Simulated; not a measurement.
## What other settings do to the phonons of RbBr (Fm-3m)

Wanted: the effect of changed and faulty phonon settings on RbBr (Fm-3m).

Method: DFT LDA, scalar-relativistic, plane waves, norm-conserving pseudopotentials.

The database entry behind the starting cell differs from later determinations by our own check (about 0.5 % short), so it need not match the best structure at ambient conditions.

**1. The starting structure**

It takes space group Fm-3m (No. 225, cubic). Conventional cell: a = 6.668 Å, b = 6.668 Å, c = 6.668 Å, α = 90.00°, β = 90.00°, γ = 90.00°. Nearest to Rb lie 6 Br at 3.33 Å. Nearest to Br lie 6 Rb at 3.33 Å. Farther neighbours and most contacts between anions are not listed.

**2. Zone-centre response**

The cell comes from relaxations at this level that are not shown. The zone centre comes first: it holds the modes that light can see, as far as symmetry allows. The response to a homogeneous field gives the Born charges and the dielectric tensor, and its change with displacement the Raman tensors.

File input.yaml:

```yaml
crystal:
  lattice:
    - [0.0, 3.3338613982, 3.3338613982]
    - [3.3338613982, 0.0, 3.3338613982]
    - [3.3338613982, 3.3338613982, 0.0]
  atoms:
    - { symbol: Rb, position: [0.0, 0.0, 0.0] }
    - { symbol: Br, position: [0.5, 0.5, 0.5] }
kpoints:
  mp_grid: { grid: [8, 8, 8] }
hamiltonian:
  xc: lda
  pseudopotentials: { kind: nc }
scf:
  occupations: { method: fixed }
output:
  eigenvalues: true
phonons:
  method: dfpt
  dielectric: true
  rigid_motions: translations
  raman: true
```

Started as:

```
$ dft run input.yaml --threads 4 --pin off --max-ram 10240MiB --backend cpu --events-out ev --progress --plain --runs-dir out
```

Output:

```text
Engine: dft, aarch64-unknown-linux-gnu
Pseudopotentials: kind: nc
Pseudopotential: Rb, nc, valence charge 9, recommended cutoff 571.439111 eV (normal), Rb.nc.paw (PseudoDojo's, or run here from an input of PseudoDojo's: the run reads no file of this project's for it)
Pseudopotential: Br, nc, valence charge 7, recommended cutoff 598.650497 eV (normal), Br.nc.paw (PseudoDojo's, or run here from an input of PseudoDojo's: the run reads no file of this project's for it)
Functional definition: SPW92
  exchange = slater_x
  correlation = pw_c
Crystal: 2 atoms, lattice volume = 74.109 Å³
Basis set: ecut = 598.650497 eV, 2445 PW (Γ), exchange–correlation on 80×80×80 points (8 copies of the dense FFT grid, shifted against one another)
Bands: 12, of which v1, the nominal top of the filled ones, is band 8 counted from 1 (7 counted from 0)
Symmetry: 48 space group operations
k-points: 59 of 512 (irreducible under 8 space group operations, time reversal used)
Non-local potential: Rb, projectors of the file, l = 0: 2, l = 1: 2, l = 2: 2
Non-local potential: Br, projectors of the file, l = 0: 2, l = 1: 2, l = 2: 2
Initial density: superposition of atomic densities (chi_scale 0.1, normalization cell, long waves kept (reshape's long-wave potential 0.00 eV rms))
Initial wavefunctions: pseudopotential atomic-orbital guess
Functional: x = slater, c = lda
SCF iter   1: F=—  HF=-1171.225694 eV  |F-HF|=—  |Δ(HF+E_count)|=         —  Δρ=3.01e-2  dr2=1.30e0  ethr=3.10e-3  ⟨swp⟩=5.1  Hψ=4176  notcnv=0  defer=34
preconditioner: auto → none  [insulator: Δε(μ)=3.291 eV  Ē_g=13.266 eV  n_scr=14 (ndim 8)  ℏωp=16.1 eV  f_vac=0.000  ε∞_Penn≈2.5]
SCF iter   2: F=—  HF=-1170.654359 eV  |F-HF|=—  |Δ(HF+E_count)|=   5.71e-1  Δρ=6.85e-3  dr2=6.12e-2  ethr=3.10e-3  ⟨swp⟩=3.0  Hψ=1943  notcnv=0  defer=70
SCF iter   3: F=—  HF=-1170.640513 eV  |F-HF|=—  |Δ(HF+E_count)|=   1.38e-2  Δρ=2.95e-3  dr2=7.63e-3  ethr=3.82e-4  ⟨swp⟩=2.3  Hψ=1109  notcnv=0  defer=116
SCF iter   4: F=—  HF=-1170.640313 eV  |F-HF|=—  |Δ(HF+E_count)|=   1.99e-4  Δρ=9.99e-4  dr2=1.34e-3  ethr=4.77e-5  ⟨swp⟩=2.0  Hψ=831  notcnv=0  defer=116
SCF iter   5: F=—  HF=-1170.640224 eV  |F-HF|=—  |Δ(HF+E_count)|=   8.95e-5  Δρ=1.49e-4  dr2=3.29e-5  ethr=8.35e-6  ⟨swp⟩=3.1  Hψ=1232  notcnv=0  defer=117
SCF iter   6: F=—  HF=-1170.640230 eV  |F-HF|=—  |Δ(HF+E_count)|=   5.67e-6  Δρ=2.57e-5  dr2=6.12e-7  ethr=2.05e-7  ⟨swp⟩=2.1  Hψ=1188  notcnv=0  defer=106
SCF iter   7: F=—  HF=-1170.640232 eV  |F-HF|=—  |Δ(HF+E_count)|=   2.17e-6  Δρ=2.40e-6  dr2=3.33e-9  ethr=3.83e-9  ⟨swp⟩=2.8  Hψ=1167  notcnv=0  defer=56
SCF iter   8: F=-1170.640232 eV  HF=-1170.640232 eV  |F-HF|=5.68e-12  |Δ(HF+E_count)|=  2.48e-10  Δρ=1.83e-7  dr2=1.15e-11  ethr=1.00e-12  ⟨swp⟩=10.5  Hψ=6388  notcnv=0
SCF 1 converged in 8 iterations: F = -1170.640232 eV  dr2 = 1.15e-11
DFPT response loops at Γ: preconditioner auto → none (the input reference at scf.mixing.eps_inf says where Resta's filter doesn't serve); β = 0.50; Broyden in place of MSR1
── the response to a field inside a basis, on 8×8×8 k-points: an SCF that follows is theirs, and a resumed run solves both again ──
Bands: 9, of which v1, the nominal top of the filled ones, is band 8 counted from 1 (7 counted from 0)
k-points: 60 of 512 (irreducible under 12 space group operations)
Initial density: handed on by an earlier stage of this run
Initial wavefunctions: pseudopotential atomic-orbital guess (no wavefunctions were taken with the density)
Eigensolver: Dense (60 Hₖ)
SCF iter   1: F=—  HF=-1170.639630 eV  |F-HF|=—  |Δ(HF+E_count)|=         —  Δρ=5.04e-5  dr2=2.96e-7  ethr=1.00e-1
preconditioner: auto → none  [insulator: Δε(μ)=4.292 eV  Ē_g=11.678 eV  n_scr=14 (ndim 8)  ℏωp=16.1 eV  f_vac=0.042  ε∞_Penn≈2.9]
SCF iter   2: F=—  HF=-1170.639630 eV  |F-HF|=—  |Δ(HF+E_count)|=   3.65e-7  Δρ=2.45e-5  dr2=6.24e-8  ethr=1.85e-9
SCF iter   3: F=—  HF=-1170.639630 eV  |F-HF|=—  |Δ(HF+E_count)|=   1.32e-7  Δρ=4.25e-6  dr2=6.78e-9  ethr=3.90e-10
SCF iter   4: F=-1170.639630 eV  HF=-1170.639630 eV  |F-HF|=1.80e-11  |Δ(HF+E_count)|=  8.71e-10  Δρ=2.09e-7  dr2=1.45e-11  ethr=4.24e-11
SCF 1 converged in 4 iterations: F = -1170.639630 eV  dr2 = 1.45e-11
DFPT response loops at Γ: mixed as the last ones told, above
DFPT response loops at Γ: mixed as the last ones told, above
DFPT response loops at Γ: mixed as the last ones told, above
SCF converged after 8 iterations
Free energy (F): -1170.640232 eV
Harris-Foulkes:  -1170.640232 eV  (|F-HF|=5.68e-12)
Internal energy: -1170.640232 eV  (E = F + TS)
E sigma→0 (E₀):  -1170.640232 eV
Fermi energy:    1.569986 eV
--- Per-component energies (eV) ---
  E_band       = -100.788697
  E_kinetic    = 318.771300
  E_local      = -583.372583  (includes V_loc(G=0)·N_el)
  E_nonlocal   = 30.103837
  E_hartree    = 188.845482
  E_xc         = -333.127727
  E_vxc        = -243.982238  (∫ρ·V_xc dr)
  E_ewald      = -791.860541
  E_smearing   = -0.000000  (= −TS)
  E_closure    = 0.000000  (closes the sum)
  Σ components = -1170.640232   (vs F -1170.640232, Δ=0.00e0)
--- Band table (eV; the first three rows and the last of 59) ---
  k-point 0: bands = [... 4 lower, -6.7082, 1.5700, 1.5700, 1.5700, 5.7278, 8.6195, 8.6195, 8.6195]
  k-point 1: bands = [... 4 lower, -6.6983, 1.3337, 1.4965, 1.4965, 6.1603, 8.5104, 8.8235, 8.8235]
  k-point 2: bands = [... 4 lower, -6.6743, 0.8710, 1.3292, 1.3292, 7.1291, 8.4997, 9.4111, 9.4111]
  k-point 58: bands = [... 4 lower, -6.6802, 0.9558, 1.1859, 1.1859, 8.4318, 8.4318, 9.8855, 10.2818]
--- Phonons (Γ-DFPT): 2 representative perturbations + reference, on 59 of 512 k-points (Σ response iterations 6) ---
  k mesh reduced under 8 symmetry operations, with k and −k counted as one. Each operation leaves every solved perturbation unchanged. A smaller set is not considered because the run solves the response to a homogeneous field
  ASR residual: 2.165e-4 → 0.000e0 eV/Å²; symmetrization residual: 2.001e-6 eV/Å²
  ASR residual per site (eV/Å²): 1.03e-5 2.16e-4
  Γ frequencies (cm⁻¹): 0.00 0.00 0.00 99.43 99.43 99.43
  ε∞ (high-frequency dielectric tensor):
        2.730632    -0.000000    -0.000000
        0.000000     2.730632    -0.000000
        0.000000     0.000000     2.730632
  ε⁰ (static dielectric tensor: ions relaxed, cell fixed):
        4.850835    -0.000000    -0.000000
        0.000000     4.850835     0.000000
        0.000000     0.000000     4.850835
  ε⁰ − ε∞ (ionic part):
        2.120203    -0.000000    -0.000000
       -0.000000     2.120203     0.000000
       -0.000000     0.000000     2.120203
  softest optical mode at Γ: 99.43 cm⁻¹; the repairs (sum rule, projections) moved no ω² at Γ by more than (0.88 cm⁻¹)²
  Born effective charges Z* (e; rows j = field, columns β = displacement):
    site 0:
         1.14182   -0.00000    0.00000
        -0.00000    1.14182   -0.00000
        -0.00000   -0.00000    1.14182
    site 1:
        -1.14182    0.00000    0.00000
         0.00000   -1.14182    0.00000
         0.00000    0.00000   -1.14182
  Z* charge neutrality: 3.975e-5 e pre-enforcement
  k-mesh period / interband length: 37.7 Å / 1.52 Å = 24.89 at k = (0.0000, 0.0000, 0.0000), direct gap 4.158 eV — 14 or more, which is no proof of convergence
  Raman tensors (in the event stream and the table raman_tensors.tsv): an entry may err by 2.1e-3 Å², one of the second-order susceptibility by 2.4e-20 pm/V (basis, points and sum rule); their sum over the sites missed zero by 7.482e-21 Å² ahead of its enforcement
  optical modes at Γ without the LO–TO term, one row a degenerate level:
      ω (cm⁻¹)  modes    IR ((D/Å)²/amu)  static Raman (Å⁴/amu)  depolarisation
         99.43      3             2.1851                 0.0000               —
  optical modes at Γ + LO–TO along q̂ = [1.0000, 0.0000, 0.0000]:
      ω (cm⁻¹)  modes    IR ((D/Å)²/amu)  static Raman (Å⁴/amu)  depolarisation
         99.43      2             1.4567                 0.0000               —
        132.53      1             0.7284                 0.0000               —
  optical modes at Γ + LO–TO along q̂ = [0.0000, 1.0000, 0.0000]:
      ω (cm⁻¹)  modes    IR ((D/Å)²/amu)  static Raman (Å⁴/amu)  depolarisation
         99.43      2             1.4567                 0.0000               —
        132.53      1             0.7284                 0.0000               —
  optical modes at Γ + LO–TO along q̂ = [0.0000, 0.0000, 1.0000]:
      ω (cm⁻¹)  modes    IR ((D/Å)²/amu)  static Raman (Å⁴/amu)  depolarisation
         99.43      2             1.4567                 0.0000               —
        132.53      1             0.7284                 0.0000               —
```

Run time: 46 s. Hardware: 4 threads of Arm Neoverse V2, shared host; peak memory 0.9 GiB; 3 min of CPU time.

In the SCF lines HF is the Harris–Foulkes energy and dr2 the Hartree energy of the density residual, in eV; the loop may stop once dr2 is under the threshold and the program's other checks hold. Hψ counts applications of the Hamiltonian.

This step gave:

```yaml
gap_on_the_k_mesh: 4.158 eV
volume_per_atom: 37.05 Å³
sum_rule_residual_before_enforcement: 2.16e-4 eV/Å²
miss_of_the_charge_sum_rule: 3.98e-5 e
point_group: m-3m
highest_optical_mode_at_the_zone_centre_no_lo_to_term: 99.43 cm⁻¹
lowest_optical_zone_centre_mode: 99.43 cm⁻¹
mean_high_frequency_dielectric_constant: 2.731
largest_born_charge_third_of_the_trace: 1.142 e
mean_static_dielectric_constant: 4.851
top_of_the_zone_centre_spectrum_with_the_field: 132.5 cm⁻¹
```

Without the LO-TO term. Patterns of degenerate modes are one choice out of their space. The modes at Γ (shares of kinetic energy by element, %):

| mode | frequency (cm⁻¹) | symmetry | Rb % | Br % |
| --- | --- | --- | --- | --- |
| 1 | 0.0 | acoustic | 52 | 48 |
| 2 | 0.0 | acoustic | 52 | 48 |
| 3 | 0.0 | acoustic | 52 | 48 |
| 4 | 99.4 | T1u | 48 | 52 |
| 5 | 99.4 | T1u | 48 | 52 |
| 6 | 99.4 | T1u | 48 | 52 |

Displacements in mode 6 (99.4 cm⁻¹), the largest set to 1:
```
Rb1  0.00 -0.24 -0.93
Br2  0.00  0.25  1.00
```

Before it was imposed, the acoustic sum rule was missed by 2.2e-4 eV/Å² and the charge sum rule by 4.0e-5 e. Small misses are needed for a sound result but don't prove that mesh and cutoff are converged. The lowest optical mode is real, 99.4 cm⁻¹.

**3. Response at finite wavevector**

Stability and thermal properties need the whole zone. Linear response on a 4×4×4 q mesh gives force constants as far as a supercell of that size would, and the tensors from the zone-centre run are typed in so that the long-range dipole term is interpolated apart.

input.yaml, the sections that differ from step 2:

```yaml
phonons:
  method: dfpt
  qmesh: [4, 4, 4]
  temperatures: { t_max: 1000, t_step: 50 }
  qpath:
    path:
      - [[0.0, 0.0, 0.0], [0.5, 0.0, 0.5], [0.625, 0.25, 0.625]]
      - [[0.375, 0.375, 0.75], [0.0, 0.0, 0.0], [0.5, 0.5, 0.5], [0.5, 0.25, 0.75], [0.5, 0.0, 0.5]]
    npoints: 10
  non_analytic_term:
    high_frequency_dielectric_tensor: [[2.7306, 0.0, 0.0], [0.0, 2.7306, 0.0], [0.0, 0.0, 2.7306]]
    born_effective_charges:
      - { species: Rb, tensor: [[1.1418, 0.0, 0.0], [0.0, 1.1418, 0.0], [0.0, 0.0, 1.1418]] }
      - { species: Br, tensor: [[-1.1418, 0.0, 0.0], [0.0, -1.1418, 0.0], [0.0, 0.0, -1.1418]] }
    source: "zone-centre run at this cell"
# crystal, kpoints, hamiltonian, scf, output: as in step 2
```

Output:

```text
[...]
Crystal: 2 atoms, lattice volume = 74.109 Å³
Basis set: ecut = 598.650497 eV, 2445 PW (Γ), exchange–correlation on 80×80×80 points (8 copies of the dense FFT grid, shifted against one another)
Bands: 12, of which v1, the nominal top of the filled ones, is band 8 counted from 1 (7 counted from 0)
Symmetry: 48 space group operations
k-points: 29 of 512
[...]
SCF iter   1: F=—  HF=-1171.225552 eV  |F-HF|=—  |Δ(HF+E_count)|=         —  Δρ=3.01e-2  dr2=1.30e0  ethr=3.10e-3  ⟨swp⟩=5.1  Hψ=2052  notcnv=0  defer=14
[...]
SCF iter   9: F=-1170.640232 eV  HF=-1170.640232 eV  |F-HF|=2.27e-13  |Δ(HF+E_count)|=  1.59e-12  Δρ=1.24e-8  dr2=6.68e-14  ethr=1.00e-12  ⟨swp⟩=10.3  Hψ=2607  notcnv=0
SCF 1 converged in 9 iterations: F = -1170.640232 eV  dr2 = 6.68e-14
NSCF: frozen V_eff on 29 k-points
[...]
DFPT response loops at q = (0, 0, 0) (fractional): preconditioner auto → none (the input reference at scf.mixing.eps_inf says where Resta's filter doesn't serve); β = 0.50; Broyden in place of MSR1
[...]
SCF converged after 9 iterations
Free energy (F): -1170.640232 eV
[...]
Internal energy: -1170.640232 eV  (E = F + TS)
E sigma→0 (E₀):  -1170.640232 eV
Fermi energy:    1.569984 eV
[...]
--- Band table (eV; the first three rows and the last of 29) ---
  k-point 0: bands = [... 4 lower, -6.7082, 1.5700, 1.5700, 1.5700, 5.7278, 8.6195, 8.6195, 8.6195]
  k-point 1: bands = [... 4 lower, -6.6983, 1.3337, 1.4965, 1.4965, 6.1603, 8.5104, 8.8235, 8.8235]
  k-point 2: bands = [... 4 lower, -6.6743, 0.8710, 1.3292, 1.3292, 7.1291, 8.4997, 9.4111, 9.4111]
  k-point 28: bands = [... 4 lower, -6.6802, 0.9558, 1.1859, 1.1859, 8.4318, 8.4318, 9.8855, 10.2818]
--- Phonons (Γ-DFPT): 2 representative perturbations + reference (Σ response iterations 5) ---
  ASR residual: 5.350e-5 → 0.000e0 eV/Å²; symmetrization residual: 3.124e-7 eV/Å²
  ASR residual per site (eV/Å²): 5.35e-5 2.44e-5
  Γ frequencies (cm⁻¹): 0.00 0.00 0.00 99.43 99.43 99.43
--- Phonons (arbitrary-q DFPT): 8 irreducible q on the 4×4×4 mesh ---
  q = [0.0000, 0.0000, 0.0000] (star 1, of the zone-centre solve; hermiticity 4.16e-7, symmetrization 3.05e-14): -0.00 0.00 0.00 99.43 99.43 99.43
  q = [0.0000, 0.0000, 0.2500] (star 8, 2 solved perturbations on 288 of 512 k-point pairs; hermiticity 2.78e-6, symmetrization 1.69e-13, the responses' own estimated error 2.4e-4 eV/Å²): 41.87 41.87 53.04 93.53 93.53 123.91
[...]
q = [0.0000, 0.2500, 0.2500] (star 6, 4 solved perturbations in 528 linear systems a pass and spin channel, the states on 164 of 512 k-point pairs; hermiticity 3.93e-6, symmetrization 8.88e-14, the responses' own estimated error 2.5e-4 eV/Å²): 22.03 22.03 76.99 100.83 100.83 102.60
[...]
sum rule: each row above includes the acoustic sum rule's correction from the zone centre's row sums; it moved no ω² by more than (0.41 cm⁻¹)²
  mesh force constants: q→R imaginary residual 5.43e-18; ASR residual 5.350e-5 → 0.000e0 eV/Å²; symmetrization residual 5.551e-16 eV/Å²
  interpolated dispersion: 63 rows × 6 modes
  density of states and harmonic sums: on the 16×16×16 q-mesh, interpolated from the force constants of a 4×4×4 supercell (with the dipole–dipole term of supplied tensors)
  largest difference from the sums on the solved wave vectors: F 1.46e-2 eV, S 1.86e-5 and C_V 3.97e-6 eV/K
  zero-point energy: 0.028430 eV/cell   skipped modes (ω ≤ 0): 3   left out of the sums: 1.22e-4 of the cell's modes: C_V's classical limit lies that fraction below 3 k_B per atom; for a crystal, a wire or a layer, F and S can be off by more, and a phonons.interpolated_qmesh denser along its periods is the remedy for the sampling
```

Run time: 73 s. Hardware: 4 threads; peak memory 1.6 GiB.

This step gave:

```
sum-rule residual before enforcement                    : 5.35e-5 eV/Å²
lowest frequency on the path                            : 0 cm⁻¹
highest frequency on the path or at a solved wavevector : 132.5 cm⁻¹
mean frequency                                          : 76.4 cm⁻¹
Debye temperature (second moment)                       : 150 K
logarithmic mean frequency                              : 71 cm⁻¹
lowest mode on the q mesh (acoustic modes at Γ apart)   : 22.03 cm⁻¹
zero-point energy per atom                              : 14.22 meV
heat capacity at 300 K                                  : 24.63 J/(mol atoms K)
vibrational entropy at 300 K                            : 51.96 J/(mol atoms K)
```

Frequencies (cm⁻¹) solved at each irreducible wavevector; negative means imaginary. Frequencies by wavevector, by row:

```
q in reciprocal lattice units  star  mode 1  mode 2  mode 3  mode 4  mode 5  mode 6
                        0 0 0     1       0       0       0    99.4    99.4    99.4
                     0 0 0.25     8    41.9    41.9      53    93.5    93.5   123.9
                     0 0 -0.5     4      72      72    76.9    76.9    93.1   100.7
                  0 0.25 0.25     6      22      22      77   100.8   100.8   102.6
                  0 0.25 -0.5    24    47.4    58.1    65.8    94.7    97.9   102.7
                 0 0.25 -0.25    12    36.9    71.8    76.8      83    99.5   102.3
                  0 -0.5 -0.5     3      30      30    56.7     102     102     105
              0.25 -0.5 -0.25     6    46.2    46.2    79.5    81.2   103.6   103.6
```

Symmetry leaves 8 wavevectors to solve. The lowest mode among them, the acoustic zeros apart, lies at q = (0, 0.25, 0.25) and is real, 22.0 cm⁻¹.

(Continued in part 2 of 3.)

[Logs are printed without paths, hosts, clocks, repeated set-up lines and the standing remarks that a program may print on its own settings, such as how far it seeks lower states.]

[Hosts, paths, dates, database ids (printed as entryN), source tags and the programs' standing remarks are cut or masked in the printed files.]
